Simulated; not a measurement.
## SiC (F-43m): the gap up the ladder of methods

Aim: the gap of SiC (F-43m) at several levels of theory on one structure, with the time that each takes.

Program: an electronic-structure code. Level of theory: density functionals, hybrids and G0W0, plane waves, PAW. Results are calculated unless marked as measured.

**The experiments to reproduce.**

- Gap 2.4 eV: Tauc optical (indirect) gap of annealed polycrystalline 3C-SiC; UV-VIS spectroscopic ellipsometry, Tauc analysis; film (CVD ultrathin polycrystalline film, annealed, about 5 nm grains) (“On-Demand CMOS-Compatible Fabrication of Ultrathin Self-Aligned SiC Nanowire Arrays”, 2018, pmc:6267454).

- Gap 2.39 eV: band gap at cryogenic temperature; bulk crystal (literature value) (quoted in “Silicon carbide diodes for neutron detection”, 2020, arxiv:2009.14696).

Most raw output is cut from this account.

In doubt: masses and optical values from hybrid runs of this build are listed as unsure (steps 8, 9), which bears on the screening that GW takes from such a start.

**1. Starting point**

It takes space group F-43m (No. 216, cubic). Conventional cell: a = 4.358 Å, b = 4.358 Å, c = 4.358 Å, α = 90.00°, β = 90.00°, γ = 90.00°. Nearest to Si lie 4 C at 1.89 Å. Nearest to C lie 4 Si at 1.89 Å. Farther neighbours are not listed.

As a file:

```cif
data_structure
_symmetry_space_group_name_H-M 'F-43m'
_symmetry_Int_Tables_number 216
_cell_length_a 4.3580
_cell_length_b 4.3580
_cell_length_c 4.3580
_cell_angle_alpha 90.000
_cell_angle_beta 90.000
_cell_angle_gamma 90.000
_cell_volume 82.77
loop_
_atom_site_label
_atom_site_type_symbol
_atom_site_symmetry_multiplicity
_atom_site_Wyckoff_symbol
_atom_site_fract_x
_atom_site_fract_y
_atom_site_fract_z
_atom_site_occupancy
Si1 Si 4 a 0.00000 0.00000 0.00000 1
C1 C 4 d 0.25000 0.25000 0.75000 1
```

The cell and positions come from the Crystallography Open Database and are kept as given unless a step says otherwise. The default PAW set here is soft_2. Its files were made with PBE.

**2. LDA on the 10×10×10 mesh**

This step: DFT, LDA, plane waves, PAW.

Input file input.yaml:

```yaml
crystal:
  lattice:
    - [0.0, 2.179, 2.179]
    - [2.179, 0.0, 2.179]
    - [2.179, 2.179, 0.0]
  atoms:
    - { symbol: Si, position: [0.0, 0.0, 0.0] }
    - { symbol: C, position: [0.25, 0.25, 0.25] }
kpoints:
  mp_grid: { grid: [10, 10, 10] }
  band_path:
    path:
      - [0.0, 0.0, 0.0]
      - [-0.5, -0.5, 0.0]
      - [-0.375, -0.375, 0.25]
      - [-0.375, 0.0, 0.375]
      - [0.0, 0.0, 0.5]
      - [-0.5, -0.25, 0.25]
    npoints: 1
hamiltonian:
  xc: lda
scf:
  occupations: { method: fixed }
  n_extra_bands: 4
output:
  eigenvalues: true
```

On the command line:

```
> dft run input.yaml --threads 2 --pin off --max-ram 92160MiB --backend cuda --events-out ev --progress --plain --runs-dir out --devices 1 --max-vram 13GiB  # rebuilt from the run's record
```

It took 2 s on 1 × NVIDIA H100 80GB HBM3 (shared by 6 runs) with 2 threads of AMD EPYC 7R13 (Zen 3), shared host; peak memory 0.81 GiB.

This step gave:

| Quantity | Value |
| --- | --- |
| gap | 1.317 eV |
| valence top at | Γ |
| conduction bottom at | X |
| least direct gap | 4.510 eV |

The gap is indirect, with the least direct gap 3.19 eV higher.

**3. PBE on the 10×10×10 mesh**

This step: DFT, PBE, plane waves, PAW.

Input file input.yaml:

```yaml
crystal:
  lattice:
    - [0.0, 2.179, 2.179]
    - [2.179, 0.0, 2.179]
    - [2.179, 2.179, 0.0]
  atoms:
    - { symbol: Si, position: [0.0, 0.0, 0.0] }
    - { symbol: C, position: [0.25, 0.25, 0.25] }
kpoints:
  mp_grid: { grid: [10, 10, 10] }
  band_path:
    path:
      - [[0.0, 0.0, 0.0], [-0.5, -0.5, 0.0], [-0.375, -0.375, 0.25]]
      - [[-0.375, 0.0, 0.375], [0.0, 0.0, 0.0], [0.0, 0.0, 0.5], [-0.5, -0.25, 0.25], [-0.5, -0.5, 0.0]]
    npoints: 10
hamiltonian:
  xc: pbe
scf:
  occupations: { method: fermi_dirac, width: 0.02 }
  n_extra_bands: 4
output:
  eigenvalues: true
  write_density: true
  write_potential: true
  elf: true
  volumetric_format: npy
```

It took 3.1 s on 1 × NVIDIA H100 80GB HBM3 (shared by 6 runs) with 2 threads; peak memory 0.87 GiB; 2 s of CPU time.

Numbers from this step:

- filled bands: 4
- gap: 1.359 eV
- valence top at: Γ
- conduction bottom at: X
- least direct gap: 4.546 eV

The gap stands +0.04 eV against LDA.

**4. HSE06 on the 6×6×6 mesh**

HSE06 mixes in a quarter of exact exchange at short range. Exchange couples all pairs of k points, which makes a full band path dear, so levels are read on the mesh and at chosen points.

This step: DFT, HSE06, plane waves, PAW.

Input file input.yaml:

```yaml
crystal:
  lattice:
    - [0.0, 2.179, 2.179]
    - [2.179, 0.0, 2.179]
    - [2.179, 2.179, 0.0]
  atoms:
    - { symbol: Si, position: [0.0, 0.0, 0.0] }
    - { symbol: C, position: [0.25, 0.25, 0.25] }
kpoints:
  mp_grid: { grid: [6, 6, 6] }
  band_path:
    path:
      - [0.0, 0.0, 0.0]
      - [-0.5, -0.5, 0.0]
      - [-0.375, -0.375, 0.25]
      - [-0.375, 0.0, 0.375]
      - [0.0, 0.0, 0.5]
      - [-0.5, -0.25, 0.25]
    npoints: 1
hamiltonian:
  xc: hse06
scf:
  occupations: { method: fixed }
  n_extra_bands: 4
output:
  eigenvalues: true
```

It took 17 s on 1 × NVIDIA H100 80GB HBM3 (shared by 6 runs) with 2 threads; peak memory 1 GiB.

Numbers from this step:

* gap: 2.228 eV
* valence top at: Γ
* conduction bottom at: X
* least direct gap: 5.721 eV

The gap stands +0.91 eV against LDA.

**5. PBE0 on the 6×6×6 mesh**

PBE0 keeps its quarter of exact exchange at all distances, which suits crystals with ε∞ near 4 best.

This step: DFT, PBE0, plane waves, PAW.

input.yaml: that of step 4 with these lines changed.

```diff
@@ -20,3 +20,3 @@
 hamiltonian:
-  xc: hse06
+  xc: pbe0
 scf:
```

The job ended after 11 s (1 × NVIDIA H100 80GB HBM3 (shared by 6 runs) with 2 threads; peak memory 1 GiB).

Numbers from this step:

```yaml
gap: 2.953 eV
valence_top_at: Γ
conduction_bottom_at: X
least_direct_gap: 6.460 eV
```

The gap stands +1.64 eV against LDA.

**6. DDH-PBE0 on the 6×6×6 mesh**

Here the share of exact exchange is set once to one over ε∞ of the semilocal ground state, the screening that GW applies at long range.

This step: DFT, dielectric-dependent PBE0 (fraction 1/eps_inf of PBE), plane waves, PAW.

input.yaml: that of step 5 with these lines changed.

```diff
@@ -8,2 +8,3 @@
     - { symbol: C, position: [0.25, 0.25, 0.25] }
+  host: atoms
 kpoints:
@@ -20,3 +21,6 @@
 hamiltonian:
-  xc: pbe0
+  xc:
+    exchange: pbe
+    correlation: pbe
+    exx: { coeff: inverse_dielectric }
 scf:
```

Run time: 9.7 s. Hardware: 1 × NVIDIA H100 80GB HBM3 (shared by 6 runs) with 2 threads; peak memory 1.1 GiB.

Numbers from this step:

| Quantity | Value |
| --- | --- |
| gap | 2.262 eV |
| valence top at | Γ |
| conduction bottom at | X |
| least direct gap | 5.635 eV |
| exact-exchange fraction | 0.1436 |

The gap stands +0.94 eV against LDA; the share of exchange is 0.144, one over an ε∞ of 7.0.

**7. G0W0@PBE, 6×6×6 mesh, 132 empty bands, screening to 200 eV**

G0W0 replaces the xc potential by the self-energy, built once from these orbitals. Only a window of levels is corrected, while the sums run over the empty bands that the input names.

This step: G0W0 on PBE, plane waves, PAW.

Input file input.yaml:

```yaml
crystal:
  lattice:
    - [0.0, 2.179, 2.179]
    - [2.179, 0.0, 2.179]
    - [2.179, 2.179, 0.0]
  atoms:
    - { symbol: Si, position: [0.0, 0.0, 0.0] }
    - { symbol: C, position: [0.25, 0.25, 0.25] }
kpoints:
  mp_grid: { grid: [6, 6, 6] }
hamiltonian:
  xc: pbe
scf:
  occupations: { method: fixed }
gw:
  n_empty_bands: 132
  ecut_chi: 200.0
  qp_bands: [v2, c2]
  qp_kpoints: band_edges
  screening: { model: contour_deformation }
```

Run time: 6.5 s. Hardware: 1 × NVIDIA H100 80GB HBM3 (shared by 6 runs) with 2 threads; peak memory 1 GiB.

Numbers from this step:

```yaml
bands_summed: 136
rpa_eps_infinity_on_this_mesh_eigenvalues: 7.140, 7.140, 7.140
plane_waves_in_the_screening_matrix: 137
g0w0_gap_on_the_mesh: 2.244 eV
k_of_the_valence_top: 0, 0, 0
k_of_the_conduction_bottom: 0, -0.5, -0.5
starting_gap_on_the_mesh: 1.353 eV
least_direct_g0w0_gap_on_the_computed_points: 5.617 eV
```

The gap on the mesh goes from 1.35 eV to 2.24 eV, a correction of +0.89 eV. Between the two edge states, bare exchange in place of the xc potential would open the gap by 6.83 eV, and correlation takes back 5.94 eV.

**8. G0W0@HSE06, 6×6×6 mesh, 61 empty bands, screening to 120 eV**

The same correction from a different start measures what one shot leaves open. Bands and cutoff are not those of the step before, so part of the change comes from them.

This step: G0W0 on HSE06, plane waves, PAW.

input.yaml: that of step 7 with these lines changed.

```diff
@@ -11,3 +11,3 @@
 hamiltonian:
-  xc: pbe
+  xc: hse06
 scf:
@@ -15,4 +15,4 @@
 gw:
-  n_empty_bands: 132
-  ecut_chi: 200.0
+  n_empty_bands: 61
+  ecut_chi: 120
   qp_bands: [v2, c2]
```

Run time: 18 s. Hardware: 1 × NVIDIA H100 80GB HBM3 (shared by 6 runs) with 2 threads; peak memory 1.1 GiB.

This step gave:

- bands summed: 65
- RPA ε∞ on this mesh (eigenvalues): 5.828, 5.828, 5.828
- plane waves in the screening matrix: 59
- G0W0 gap on the mesh: 2.484 eV
- k of the valence top: 0, 0, 0
- k of the conduction bottom: 0, -0.5, -0.5
- starting gap on the mesh: 2.228 eV
- least direct G0W0 gap on the computed points: 6.027 eV

Against the run with 6×6×6 mesh, 132 empty bands, screening to 200 eV on PBE, the gap moves by +0.24 eV, while the start moved by +0.87 eV.

**9. G0W0@PBE0, 6×6×6 mesh, 61 empty bands, screening to 120 eV**

This step: G0W0 on PBE0, plane waves, PAW.

input.yaml: that of step 8 with these lines changed.

```diff
@@ -11,3 +11,3 @@
 hamiltonian:
-  xc: hse06
+  xc: pbe0
 scf:
```

Wall time 14 s (1 × NVIDIA H100 80GB HBM3 (shared by 6 runs) with 2 threads); peak memory 1.1 GiB; 17 s of CPU time.

This step gave:

```yaml
bands_summed: 65
rpa_eps_infinity_on_this_mesh_eigenvalues: 5.399, 5.399, 5.399
plane_waves_in_the_screening_matrix: 59
g0w0_gap_on_the_mesh: 2.649 eV
k_of_the_valence_top: 0, 0, 0
k_of_the_conduction_bottom: 0, -0.5, -0.5
starting_gap_on_the_mesh: 2.953 eV
least_direct_g0w0_gap_on_the_computed_points: 6.225 eV
```

Against the run with 6×6×6 mesh, 61 empty bands, screening to 120 eV on HSE06, the gap moves by +0.16 eV, while the start moved by +0.73 eV.

**10. Gap and cost by level**

Times are wall times on 1 × NVIDIA H100 80GB HBM3 (shared by 6 runs) with 2 threads of AMD EPYC 7R13 (Zen 3), shared host, good to a factor of about two. G0W0 rows are gaps on the mesh, lowered by the amount that the mesh misses the start's edges, a rough step that assumes the same correction there, and left as they are where G0W0 moved an edge. Each GW time includes its own self-consistent start, and the row with a band path holds that path's cost.

| level | mesh | empty bands, cutoff | gap (eV) | least direct gap (eV) | time |
| --- | --- | --- | --- | --- | --- |
| LDA | 10×10×10 | - | 1.32 | 4.51 | 2 s |
| PBE | 10×10×10 | - | 1.36 | 4.55 | 3.1 s |
| HSE06 | 6×6×6 | - | 2.23 | 5.72 | 17 s |
| PBE0 | 6×6×6 | - | 2.95 | 6.46 | 11 s |
| DDH-PBE0 | 6×6×6 | - | 2.26 | 5.64 | 9.7 s |
| G0W0@PBE | 6×6×6 | 132, 200 eV | 2.24 | - | 6.5 s |
| G0W0@HSE06 | 6×6×6 | 61, 120 eV | 2.48 | - | 18 s |
| G0W0@PBE0 | 6×6×6 | 61, 120 eV | 2.65 | - | 14 s |

**11. Summary of results**

```
LDA              : 1.32 eV
PBE              : 1.36 eV
HSE06            : 2.23 eV
PBE0             : 2.95 eV
DDH-PBE0         : 2.26 eV
G0W0@PBE         : 2.24 eV (136 bands)
G0W0@HSE06       : 2.48 eV (65 bands)
G0W0@PBE0        : 2.65 eV (65 bands)
how G0W0 is read : gap on the mesh, lowered by the amount that the mesh misses the start's edges, a rough step that assumes the same correction there
known limits     : not at the basis limit
```

**Reading.** The lowest rung within 0.25 eV of the measured gap is HSE06 (2.23 eV). Of the functionals, HSE06 lies nearest G0W0@PBE (−0.02 eV), at 2.6 times its time; DDH-PBE0 is about as near. The G0W0 values span 0.40 eV over their starting points, which themselves span 1.60 eV; the highest and lowest are at different counts of bands, so the spread is not like for like. The dielectric-dependent hybrid takes 0.14 of exact exchange, less than PBE0's quarter, as one over ε∞ = 7.0. PBE0 lies 0.73 eV above HSE06, from the long-range exchange that HSE06 screens away. The G0W0 rows differ in bands and cutoff, so their differences hold a basis part of either sign. Against experiment, by G0W0@PBE: the gap of 2.24 eV lies −0.16 eV from the measured 2.4 eV (indirect, 2018); the gap of 2.24 eV lies −0.15 eV from the measured 2.39 eV (kind not stated, quoted 2020). Against 2.40 eV, taken from the reports other than exciton lines (an optical edge can lie above the fundamental gap where that is forbidden), the errors run: G0W0@HSE06 +0.08, DDH-PBE0 −0.14, G0W0@PBE −0.16, HSE06 −0.17, G0W0@PBE0 +0.25, PBE0 +0.55, PBE −1.04, LDA −1.08 eV. The calculation has static nuclei and no excitons; a measured gap holds zero-point and thermal motion, which mostly lowers it. Bands and cutoff are finite, so the gap is not at the basis limit. The miss can reach some tenths of an eV and take either sign; the mesh is an error of its own.

[Paths, hosts, dates, memory and timing lines, banners, echoed tables and standing remarks are left out of the program output.]

[Logs are printed without paths, hosts, clocks, repeated set-up lines and the standing remarks that a program may print on its own settings, such as how far it seeks lower states.]

[Runs of the session that timed out or met a known fault of the program may be left out.]

[Cells called generated may have been cut or substituted from an entry of the Crystallography Open Database or the Materials Project.]

[Hosts, paths, dates, database ids (printed as entryN), source tags and the programs' standing remarks are cut or masked in the printed files.]
